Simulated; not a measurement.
# Y (P6_3/mmc, 2 atoms in the cell): stress along the axis against strain, fitted and tested on a withheld row

System: Y (P6_3/mmc, 2 atoms in the cell), 2 Y in the cell. From the study “Y (P6_3/mmc, 2 atoms in the cell): modes against uniaxial strain along c”.

Method: DFT PBEsol, scalar-relativistic, plane waves, PAW; PAW set soft_1. Settings shared by all rows: cutoff 420 eV, 15×15×8 k-mesh. The PAW files were made for PBE; the program adapts parts of them to the functional of the run, but their partial waves stay those of PBE, an approximation that was not tested in this session. Only the zone centre was solved, so an instability at another wavevector cannot show here.

Stress is positive in compression; energies are extrapolated to zero smearing, and E0 is that at rest; the edges not held and the atoms are relaxed in each cell; all runs use 15×15×8 k points and Methfessel-Paxton smearing of 0.2 eV.

Results; the value marked ? is withheld:

```tsv
strain (%)	stress along the axis (GPa)
-4	3.148
-3	?
-2	1.508
-1	0.734
0	-0.009
1	-0.719
2	-1.392
3	-2.029
4	-2.629
```

Q: Choose a law, fit it, and give the withheld stress along the axis (strain = -3 %).

**Law.** Hooke's law makes the stress proportional to the strain at first, and higher-order elasticity bends the line, so a cubic is fitted; stress is positive in compression. In symbols, σ = c0 + c1 x + c2 x² + c3 x³, x in %, with stress along the axis in GPa.

**Fit.** Least squares on 8 rows gives c0 = -0.0091429, c1 = -0.7261, c2 = 0.016798 and c3 = 2.5000e-4.

```tsv
strain (%)	computed	fit	computed − fit
-4	3.148	3.1480	0.0000
-2	1.508	1.5082	-0.0002
-1	0.734	0.7335	0.0005
0	-0.009	-0.0091	0.0001
1	-0.719	-0.7182	-0.0008
2	-1.392	-1.3922	0.0002
3	-2.029	-2.0295	0.0005
4	-2.629	-2.6288	-0.0002
```

The slope at zero strain gives a Young’s modulus of −100 c1 = 72.6 GPa along c.

**Prediction.** At strain = -3 % the law predicts 2.3136 GPa. The computed value is 2.314 GPa, within one unit of its last digit of the prediction. The row lies between fitted rows, so this is an interpolation. The miss is of the size of the rounding of the printed values.

Measured cost of this study's runs, whether or not they are used above (PBEsol, Y, 2 atoms, k-mesh 15×15×8, cutoff 420 eV), all on 4 threads of Intel Xeon at 2.50GHz (Skylake/Cascade Lake), shared host:

| run | runs | wall time |
| --- | --- | --- |
| cell relaxation | 10 | 22 to 51 s each |
| DFPT phonons | 9 | 59 to 76 s each |

[Logs are printed without paths, hosts, clocks, repeated set-up lines and the standing remarks that a program may print on its own settings, such as how far it seeks lower states.]

[Hosts, paths, dates, database ids (printed as entryN), source tags and the programs' standing remarks are cut or masked in the printed files.]
